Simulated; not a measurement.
# MgB2C2 (Pnnm):H_i (+1), local modes and isotope shifts

Aim: the vibrational modes that H_i brings to MgB2C2 (Pnnm) at charge +1. Model: a cell of 60 host atoms with 1 H put in, relaxed beforehand.

Program: an electronic-structure code. Level of theory: plane-wave PAW DFT, PBEsol; finite-displacement force constants among the atoms nearest to a defect, the others at rest; PAW set soft_1. Results are calculated unless marked as measured.

### Step 1. Set-up

The cell holds 61 atoms: 12 Mg, 24 B, 24 C and 1 H. Cell: a = 8.528 Å, b = 8.528 Å, c = 8.298 Å, α = 90.0°, β = 90.0°, γ = 65.6°. It derives from MgB2C2 (space group Pnnm). Nearest the centre at fractional (0.770, 0.185, 0.168): H61 at 0.82 Å, C13 at 1.95 Å, B6 at 2.10 Å, C15 at 2.12 Å, B32 at 2.13 Å, B12 at 2.15 Å, C38 at 2.25 Å, C18 at 2.26 Å. The cell carries charge +1.

The cell's shortest repeat is 8.3 Å.

### Step 2. Vibrational modes, charge +1

Displacing only the atoms next to the defect is far cheaper than the whole cell and serves for modes that stay there; each atom costs up to six self-consistent solves.

The 6 atoms nearest to the defect's light atom are displaced in turn, the others stay at rest.

Input file phon.qp1/input.yaml:

```yaml
crystal:
  lattice:
    - [4.61713647, 7.17054466, 0.0]
    - [-4.61713647, 7.17054466, 0.0]
    - [0.0, 0.0, 8.29776874]
  atoms:
    - { symbol: Mg, position: [-0.00755913377, 0.51069961979, 0.16640608074] }
    - { symbol: Mg, position: [0.49627892799, 0.00460825085, 0.16640114549] }
    - { symbol: Mg, position: [0.00794605783, -0.0128229873, -0.00651905731] }
    - { symbol: Mg, position: [0.49565504944, 0.50209138221, -0.00101168433] }
    - { symbol: B, position: [0.30335170409, 0.42461580041, 0.16640600929] }
    - { symbol: B, position: [0.80419993435, 0.9256431442, 0.16640425745] }
    - { symbol: B, position: [0.18962561976, 0.06689139133, 0.16640403498] }
    - { symbol: B, position: [0.69189749995, 0.5759118696, 0.16640161674] }
    - { symbol: B, position: [0.42443625051, 0.80656240369, -5.450713e-05] }
    - { symbol: B, position: [0.92064433254, 0.31033762678, -0.00561783327] }
    - { symbol: B, position: [0.07360776845, 0.69277948203, -0.0006715201] }
    - { symbol: B, position: [0.5738039137, 0.19592287623, -0.00049607852] }
    - { symbol: C, position: [-0.01373526021, 0.2121144239, 0.16641420558] }
    - { symbol: C, position: [0.50228361693, 0.71941552613, 0.16640501761] }
    - { symbol: C, position: [0.49704649593, 0.28450867575, 0.16640457653] }
    - { symbol: C, position: [0.99703591939, 0.78246672913, 0.16640888736] }
    - { symbol: C, position: [0.21485932311, 0.50073579306, -0.0001659383] }
    - { symbol: C, position: [0.71623470238, 0.00344989946, -0.00010960082] }
    - { symbol: C, position: [0.27726294835, 0.99714312689, 0.00032160475] }
    - { symbol: C, position: [0.78080553312, 0.49907694844, -0.00067197798] }
    - { symbol: Mg, position: [-0.00106633226, 0.50121983661, 0.50083607122] }
    - { symbol: Mg, position: [0.49820589132, 0.00150949835, 0.49986985508] }
    - { symbol: Mg, position: [0.00781277508, -0.01268412672, 0.33933767478] }
    - { symbol: Mg, position: [0.49567838076, 0.50207556747, 0.3338201687] }
    - { symbol: B, position: [0.30387592235, 0.42486174647, 0.50002514427] }
    - { symbol: B, position: [0.80331660947, 0.92516201495, 0.49971916692] }
    - { symbol: B, position: [0.19136845782, 0.07597385065, 0.50044135809] }
    - { symbol: B, position: [0.69258233924, 0.57707927299, 0.50041028784] }
    - { symbol: B, position: [0.42442389163, 0.80655460674, 0.33286747357] }
    - { symbol: B, position: [0.92064266053, 0.31032706564, 0.33842915195] }
    - { symbol: B, position: [0.07361930789, 0.69279782633, 0.33348116372] }
    - { symbol: B, position: [0.57381341865, 0.19592002375, 0.33330083178] }
    - { symbol: C, position: [-6.319695e-05, 0.21851780061, 0.50012239529] }
    - { symbol: C, position: [0.50110890222, 0.71944161829, 0.49968642791] }
    - { symbol: C, position: [0.4961353224, 0.28357518995, 0.49971325305] }
    - { symbol: C, position: [0.99544005822, 0.7818160625, 0.50003987846] }
    - { symbol: C, position: [0.2148699436, 0.50074997966, 0.33297649658] }
    - { symbol: C, position: [0.71621818144, 0.00342071746, 0.3329203479] }
    - { symbol: C, position: [0.27725148609, 0.99713402029, 0.33249149907] }
    - { symbol: C, position: [0.78080032192, 0.49907693099, 0.33347527937] }
    - { symbol: Mg, position: [-0.00107013307, 0.50121678202, 0.83196414316] }
    - { symbol: Mg, position: [0.49820321833, 0.00151076425, 0.83292730241] }
    - { symbol: Mg, position: [-0.00739705451, 0.00383815223, 0.6664143923] }
    - { symbol: Mg, position: [0.49833012387, 0.5010761265, 0.66640306256] }
    - { symbol: B, position: [0.30387331264, 0.42487057461, 0.83277901564] }
    - { symbol: B, position: [0.80331966016, 0.92518275553, 0.83309784678] }
    - { symbol: B, position: [0.19136968922, 0.07598466852, 0.83236696284] }
    - { symbol: B, position: [0.69258049687, 0.57707641699, 0.83240079247] }
    - { symbol: B, position: [0.42396040113, 0.80722397367, 0.66640472064] }
    - { symbol: B, position: [0.92283532524, 0.30808045028, 0.66641172148] }
    - { symbol: B, position: [0.07340191051, 0.6940477601, 0.66639885116] }
    - { symbol: B, position: [0.57332547444, 0.19536250176, 0.66640186981] }
    - { symbol: C, position: [-6.999975e-05, 0.21850911001, 0.83270168064] }
    - { symbol: C, position: [0.5011170621, 0.71944837518, 0.83312614763] }
    - { symbol: C, position: [0.49613279011, 0.28358083266, 0.83309021152] }
    - { symbol: C, position: [0.99543645149, 0.78180161416, 0.83276159314] }
    - { symbol: C, position: [0.21566448963, 0.50239784688, 0.66639915051] }
    - { symbol: C, position: [0.71511212305, 0.00272243589, 0.66640701647] }
    - { symbol: C, position: [0.28031592107, 0.99993961036, 0.66640180235] }
    - { symbol: C, position: [0.7807667319, 0.49898888279, 0.66640923283] }
    - { symbol: H, position: [0.86902219609, 0.17741234014, 0.16625862414] }
  host:
    repeats: [1, 1, 3]
    atoms:
      - { symbol: Mg, position: [0.0, 0.5, 0.5] }
      - { symbol: Mg, position: [0.5, 0.0, 0.5] }
      # ... 18 more atoms of the perfect host
total_charge: 1
basis:
  ecutwfc: 420
  xc_grid: 2
hamiltonian:
  xc: pbesol
  pseudopotentials: { kind: paw, paw: { folder: soft_1 }, xc_functional: pbe }
kpoints:
  mp_grid: { grid: [1, 1, 1] }
scf:
  occupations: { method: fermi_dirac, width: 0.01 }
  max_iter: 100
output: {}
checkpoint:
  read: "../qp1.relax_smeared.run"
  write: "../phon.qp1.run"
  compress: false
  write_wavefunctions: false
  write_every: 100000
phonons:
  supercell: [1, 1, 1]
  displaced_sites: [2, 9, 12, 22, 29, 60]
```

Launch:

```bash
dft run input.yaml --threads 4 --pin off --max-ram 7536MiB --backend cpu --events-out ev --progress --plain --runs-dir out
```

Numbers of over 12 decimals in the logs are rounded to 6 here.

What it wrote:

```text
[... repeated set-up lines and file paths are left out, and long positions are rounded to six places ...]
Engine: dft, aarch64-unknown-linux-gnu
Pseudopotentials: kind: paw
Pseudopotential: Mg, paw, valence charge 10, recommended cutoff 420 eV (normal), soft_1/Mg.paw
Pseudopotential: B, paw, valence charge 3, recommended cutoff 420 eV (normal), soft_1/B.paw
Pseudopotential: C, paw, valence charge 4, recommended cutoff 420 eV (normal), soft_1/C.paw
Pseudopotential: H, paw, valence charge 1, recommended cutoff 420 eV (normal), soft_1/H.paw
Functional definition: PBEsol
  exchange = pbesol_x
  correlation = pbesol_c
Crystal: 61 atoms, lattice volume = 549.435 Å³
Basis set: ecut = 420 eV, 10723 PW (Γ), exchange–correlation on 120×120×120 points (8 copies of the dense FFT grid, shifted against one another)
Bands: 205, of which v1, the nominal top of the filled ones, is band 144 counted from 1 (143 counted from 0)
Symmetry: 1 space group operations
k-points: 1
Non-local potential: Mg, projectors of the file, l = 0: 3, l = 1: 2, l = 2: 1
Non-local potential: B, projectors of the file, l = 0: 2, l = 1: 2, l = 2: 1
Non-local potential: C, projectors of the file, l = 0: 2, l = 1: 2, l = 2: 1
Non-local potential: H, projectors of the file, l = 0: 2, l = 1: 1
PAW form: soft (Blöchl's): semilocal exchange-correlation on the pseudo side does not see the compensation charge
PAW frozen core: Mg, regenerated for the run's functional, and the local potential with it (the file was generated under x = pbe(κ = 0.804, μ = 0.219515), c = pbe(β = 0.066725))
PAW frozen core: B, regenerated for the run's functional, and the local potential with it (the file was generated under x = pbe(κ = 0.804, μ = 0.219515), c = pbe(β = 0.066725))
PAW frozen core: C, regenerated for the run's functional, and the local potential with it (the file was generated under x = pbe(κ = 0.804, μ = 0.219515), c = pbe(β = 0.066725))
PAW one-centre angular grid: Mg, 110 points (default); XC on 64 Gauss nodes
PAW one-centre angular grid: B, 110 points (default); XC on 64 Gauss nodes
PAW one-centre angular grid: C, 110 points (default); XC on 64 Gauss nodes
PAW one-centre angular grid: H, 110 points (default); XC on 64 Gauss nodes
Initial density: read from a saved state, or passed on in memory by an earlier SCF of this step, an earlier step, the calling program or the single point that the run made first
Initial wavefunctions: those read from a saved state, or passed on in memory by an earlier step or the calling program
Functional: x = pbesol(κ = 0.804, μ = 0.123457), c = pbesol(β = 0.046)
iter 1 solved again at ethr=2.57e-12 eV; its pass at ethr=3.10e-3 eV (dr2=7.39e-9 eV) is discarded
SCF iter   1: F=—  HF=-32561.796028 eV  |F-HF|=—  |Δ(HF+E_count)|=         —  Δρ=1.13e-6  dr2=7.37e-9  ethr=2.57e-12  ⟨swp⟩=3.0  Hψ=574  notcnv=0
preconditioner: auto → Resta (q_TF=auto, 2.450 Å⁻¹)  ε∞=4.2  [insulator: Δε(μ)=1.356 eV  Ē_g=12.215 eV  σ=0.010 eV  W_gap=1.00  n_scr=148 (ndim 8)  ℏωp=22.0 eV  f_vac=0.002  D(μ)=0.00/eV (n_scr^D=0)  ε∞_Penn≈4.2]
SCF iter   2: F=—  HF=-32561.796028 eV  |F-HF|=—  |Δ(HF+E_count)|=  9.50e-10  Δρ=6.54e-7  dr2=2.47e-9  ethr=2.56e-12  ⟨swp⟩=2.0  Hψ=206  notcnv=0
SCF iter   3: F=—  HF=-32561.796028 eV  |F-HF|=—  |Δ(HF+E_count)|=   1.07e-9  Δρ=2.25e-7  dr2=3.76e-10  ethr=1.00e-12  ⟨swp⟩=2.0  Hψ=267  notcnv=0
SCF iter   4: F=-32561.796028 eV  HF=-32561.796028 eV  |F-HF|=0.00e0  |Δ(HF+E_count)|=  4.37e-11  Δρ=4.04e-8  dr2=9.92e-12  ethr=1.00e-12  ⟨swp⟩=4.0  Hψ=680  notcnv=0
SCF 1 converged in 4 iterations: F = -32561.796028 eV  dr2 = 9.92e-12
[...]
SCF 2 converged in 8 iterations: F = -32561.796018 eV  dr2 = 5.80e-13
[...]
SCF 3 converged in 4 iterations: F = -32561.796006 eV  dr2 = 4.11e-12
[...]
SCF 4 converged in 7 iterations: F = -32561.796000 eV  dr2 = 4.66e-12
[...]
SCF 5 converged in 4 iterations: F = -32561.795988 eV  dr2 = 5.03e-12
[...]
SCF 6 converged in 7 iterations: F = -32561.795988 eV  dr2 = 4.21e-12
[...]
SCF 7 converged in 4 iterations: F = -32561.795995 eV  dr2 = 4.65e-12
[...]
SCF 8 converged in 8 iterations: F = -32561.796011 eV  dr2 = 5.88e-13
[...]
SCF 9 converged in 4 iterations: F = -32561.796013 eV  dr2 = 4.13e-12
[...]
SCF 10 converged in 7 iterations: F = -32561.796005 eV  dr2 = 4.78e-12
[...]
SCF 11 converged in 4 iterations: F = -32561.795983 eV  dr2 = 4.99e-12
[...]
SCF 12 converged in 7 iterations: F = -32561.795994 eV  dr2 = 4.84e-12
[...]
SCF 13 converged in 4 iterations: F = -32561.795989 eV  dr2 = 4.71e-12
[...]
SCF 14 converged in 7 iterations: F = -32561.796021 eV  dr2 = 2.88e-12
[...]
SCF 33 converged in 5 iterations: F = -32561.795934 eV  dr2 = 7.83e-13
[...]
SCF 34 converged in 8 iterations: F = -32561.795948 eV  dr2 = 1.15e-12
[...]
SCF 35 converged in 5 iterations: F = -32561.795946 eV  dr2 = 9.80e-13
[...]
SCF 36 converged in 8 iterations: F = -32561.795932 eV  dr2 = 9.74e-13
[...]
SCF 37 converged in 5 iterations: F = -32561.795940 eV  dr2 = 6.81e-13
SCF converged after 4 iterations
Free energy (F): -32561.796028 eV
Harris-Foulkes:  -32561.796028 eV  (|F-HF|=0.00e0)
Internal energy: -32561.796028 eV  (E = F + TS)
E sigma→0 (E₀):  -32561.796028 eV
Fermi energy:    8.803877 eV
--- Per-component energies (eV) ---
  E_band       = -3652.850975
  E_kinetic    = 4162.732170
  E_local      = -23544.212437  (includes V_loc(G=0)·N_el)
  E_nonlocal   = 3095.709923
  E_hartree    = 8059.362833
  E_xc         = -2238.409026
  E_vxc        = -2745.601156  (∫ρ·V_xc dr)
  E_paw        = -7576.251239  (= ΣΔE_a)
  E_vpaw       = -740.203274  (= ΣTr[D̂ρ^β])
  E_aug_tail   = -0.001927  (compensation charges beyond the density's cutoff)
  E_ewald      = -14522.292146
  E_core_change = 1.565821  (= ΣΔE_core)
  E_smearing   = -0.000000  (= −TS)
  E_closure    = 0.000000  (closes the sum)
  E_deformation_potential = 16.638255  (in the stress; not in F)
  Σ components = -32561.796028   (vs F -32561.796028, Δ=0.00e0)
--- Forces (eV/Å), atoms counted from 1 ---
  atom   1  Mg    -0.00207413    -0.00006193     0.00012026
  atom   2  Mg     0.00101775    -0.00048905     0.00036787
  [... 3 atoms left out ...]
  atom   6  B     -0.00012073    -0.00548732    -0.00013325
  [... 3 atoms left out ...]
  atom  10  B     -0.00024425     0.00100798    -0.00070232
  [... 1 atom left out ...]
  atom  12  B      0.00043560    -0.00027741     0.00007874
  atom  13  C      0.00134851     0.00013491    -0.00164124
  [... 1 atom left out ...]
  atom  15  C      0.00150665     0.00041961    -0.00032924
  [... 2 atoms left out ...]
  atom  18  C      0.00103515     0.00214955    -0.00034830
  [... 11 atoms left out ...]
  atom  30  B     -0.00178947     0.00074993     0.00133426
  [... 1 atom left out ...]
  atom  32  B      0.00081440    -0.00226882     0.00012665
  [... 5 atoms left out ...]
  atom  38  C     -0.00004079     0.00402364     0.00037967
  [... 22 atoms left out ...]
  atom  61  H      0.00341312    -0.00205523     0.00167102
  max |Σ_I F_I| component: 4.66e-7 eV/Å
--- Band table (eV) ---
  k-point 0: bands = ["-66.8309", "-66.8284", "-66.8078", "-66.6992", [... 197 left out ...] "16.9351", "16.9665", "17.0026", "17.0311"]
--- Phonons: 36 displaced members + reference (amplitude 0.0025 Å, Σ member SCF iterations 215) ---
  symmetry images taken by strict's conditions (phonons.symmetry_images: auto; settled by no image being taken that strict refuses)
  force constants formed among 6 of 61 sites (Mg 2, B 9, C 12, Mg 22, B 29, H 60); the other 55 at rest. The modes move the named sites alone.
  the frequencies, the zero-point energy and the sums are of the block with the acoustic sum rule laid on its rows. Row sums over every site: 1.9e-4 eV/Å² at the most
  transpose residual: 2.0e-4 eV/Å²
  largest component of a force at the reference: 4.5e-3 eV/Å on a named site, 5.5e-3 eV/Å on a site at rest
  frequencies among the named sites at Γ of the cell (cm⁻¹): 197.63 221.97 318.37 342.97 350.65 362.17 389.24 538.95 625.12 637.73 686.36 829.76 868.46 932.97 938.29 1008.27 1034.04 2486.57
  unstable modes among the named sites: 0
  frequencies as built, with no sum rule (cm⁻¹): 197.63 221.97 318.37 342.97 350.65 362.17 389.24 538.95 625.12 637.73 686.36 829.76 868.48 932.97 938.29 1008.28 1034.04 2486.57
  zero-point energy: 0.791610 eV/cell   skipped modes (ω ≤ 0): 0
  not written: the harmonic force-constant file, the file of eigenvectors (these modes' are written with the force constants), the density of states and the dispersion, which are of every site
```

Elapsed: 84 s, on 4 threads of Arm Neoverse V1, shared host; peak memory 0.69 GiB.

The column dr2 measures how far the density is from self-consistency, as an energy; F and HF (Harris–Foulkes) agree once it is small.

Frequencies (cm⁻¹): 198, 222, 318, 343, 351, 362, 389, 539, 625, 638, 686, 830, 868, 933, 938, 1008, 1034, 2487.

The highest modes, neighbours within 0.3 cm⁻¹ together, with the atoms that hold the largest share of the mass-weighted motion:

```
mode (cm⁻¹)  modes    mostly on  share
       2487      1          H61   0.93
       1034      1  C13 and 2 B   0.85
       1008      1    2 B atoms   0.77
        938      1    2 B atoms   0.76
        933      1    2 B atoms   0.89
        868      1          H61   0.71
        830      1          H61   0.48
        686      1          C13   0.65
        638      1    2 B atoms   0.70
        625      1          C13   0.49
        539      1    2 B atoms   0.87
        389      1   2 Mg atoms   0.84
```

Displacements in the mode at 2487 cm⁻¹, the longest set to 1:

```
atom      x      y     z
 H61   0.34   0.94  0.00
 C13  -0.03  -0.07  0.00
```

The same force constants with one atom's mass changed (harmonic; one of equivalent atoms and modes; a selection: the three modes with most weight on each atom were tried, and rows pass where the shift fits the atom's share). 0.113 u is the muon, whose zero-point motion makes the harmonic value poor.

```
atom  mass (u)  new mass (u)  mode (cm⁻¹)  with the new mass (cm⁻¹)  old over new
 B10    10.810        10.013         1008                      1027         0.982
 B10    10.810        10.013          539                       547         0.985
 C13    12.011        13.003          686                       669         1.027
 C13    12.011        13.003          625                       612         1.021
 C13    12.011        13.003          343                       336         1.019
 C13    12.011        14.003          686                       653         1.052
 C13    12.011        14.003          625                       600         1.041
 C13    12.011        14.003          343                       330         1.041
 H61     1.008         0.113         2487                      7184         0.346
 H61     1.008         2.014         2487                      1822         1.364
 H61     1.008         2.014          868                       738         1.177
 H61     1.008         3.016         2487                      1542         1.612
```

### Step 3. Outcome

| Property | Result |
| --- | --- |
| atoms displaced | 6 |
| highest modes | 2487, 1034, 1008, 938 cm⁻¹ |
| highest mode lies on | H61, share 0.93 |

In words: The highest mode among the displaced atoms lies at 2487 cm⁻¹, with a share of 0.93 on H61. More than 3 % above the host's highest zone-centre mode (1251 cm⁻¹, from a linear-response run of the host's unit cell, which may be at another functional or a lower cutoff, so it is good to some per cent) lie 2487 cm⁻¹ (H61). A mode above the host's spectrum can't spread into the crystal, and holding atoms can only lower the highest mode, so that one is local unless the host has higher modes off the zone centre. In the relaxed cell the nearest neighbours of H61 are C13 at 1.15 Å, B10 at 1.98 Å and B30 at 1.98 Å. Deuterium moves the 2487 cm⁻¹ mode to 1822 cm⁻¹, a ratio of 1.364 against √2 = 1.414 for a hydrogen on a fixed wall. These values are harmonic: anharmonicity lowers a free stretch of hydrogen by some per cent, and for hydrogen in a short hydrogen bond or a bridge it is much larger. Limits: harmonic modes at zero temperature, the far atoms held, one cell of 61 atoms sampled at the zone centre, and PBEsol's own bond lengths, which move frequencies by a few per cent.

[Logs are printed without paths, hosts, clocks, repeated set-up lines and the standing remarks that a program may print on its own settings, such as how far it seeks lower states.]

[Hosts, paths, dates, database ids (printed as entryN), source tags and the programs' standing remarks are cut or masked in the printed files.]

[For some hosts the program warned that the k-mesh of the response run may be too coarse for force constants and the static dielectric constant; such warnings are not shown here.]
